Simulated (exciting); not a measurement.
Two BSE runs for the Si K edge of SiO2, space group P3_221. Run A: exciting, all-electron LAPW+lo, PBEsol, exchange and screened direct term (singlet BSE), 3×3×3 shifted k points, 38 conduction bands, |G+q| up to 3 bohr⁻¹, full RPA screening with nempty = 70, Lorentzian half width 0.45 eV. Run B has a fault in its input.

Energy from the Kohn–Sham onset, core level to the lowest empty state found on the meshes used; one zero for both, scaled to A's maximum:

```csv
E (eV),A,B
-5.5,0.01,0.01
-5.0,0.01,0.01
-4.5,0.02,0.01
-4.0,0.02,0.02
-3.5,0.03,0.02
-3.0,0.04,0.03
-2.5,0.06,0.05
-2.0,0.11,0.08
-1.5,0.24,0.17
-1.0,0.66,0.45
-0.5,0.90,0.83
0.0,0.41,0.43
0.5,0.20,0.20
1.0,0.12,0.12
1.5,0.09,0.08
2.0,0.09,0.07
2.5,0.09,0.08
3.0,0.10,0.08
3.5,0.10,0.08
4.0,0.10,0.09
4.5,0.09,0.08
5.0,0.10,0.08
5.5,0.11,0.09
6.0,0.12,0.09
6.5,0.13,0.10
7.0,0.16,0.12
7.5,0.14,0.12
8.0,0.11,0.09
8.5,0.09,0.07
9.0,0.10,0.07
9.5,0.12,0.08
10.0,0.12,0.09
10.5,0.11,0.08
11.0,0.11,0.08
11.5,0.11,0.07
12.0,0.11,0.07
12.5,0.12,0.06
13.0,0.14,0.07
13.5,0.16,0.07
14.0,0.16,0.06
14.5,0.19,0.06
15.0,0.24,0.06
15.5,0.34,0.06
16.0,0.56,0.05
16.5,0.96,0.06
17.0,0.92,0.06
```

Question: What most likely went wrong in run B?

The basis cutoff rgkmax is far too low (basis cutoff rgkmax from 6.5 to 4.5). Against run A the r.m.s. difference is 68 %. The highest maximum lies at -0.5 eV (0.84), against 16.7 eV (1.00). The first bright state moves from -0.74 to -0.66 eV. The lowest bare transition of this run lies at 0.39 eV, against 0.45. A small basis shifts bands and core levels against each other. Other settings could leave a like mark; this is the change that was made.

Wall times in the study that this comes from, which may hold more runs than are used here (exciting, PBEsol, LAPW, SiO2, 9 atoms, k-mesh 3×3×3), all on 4 MPI ranks of Arm Neoverse V1, shared host:

| run | empty bands | runs | wall time |
| --- | --- | --- | --- |
| SCF | – | 2 | 7.4 to 7.9 min each |
| core-level BSE | 38 | 1 | 20 min |
| SCF (altered settings) | – | 1 | 68 s |
| core-level BSE (altered settings) | 38 | 1 | 16 min |

Each time is that of one step. Some steps read the files of earlier runs, which need not all be listed here.

[Banner, clock and machine lines of the logs are left out without a mark of their own.]

[Logs are printed without paths, hosts, clocks, repeated set-up lines and the standing remarks that a program may print on its own settings, such as how far it seeks lower states.]

[Hosts, paths, dates, database ids (printed as entryN), source tags and the programs' standing remarks are cut or masked in the printed files.]
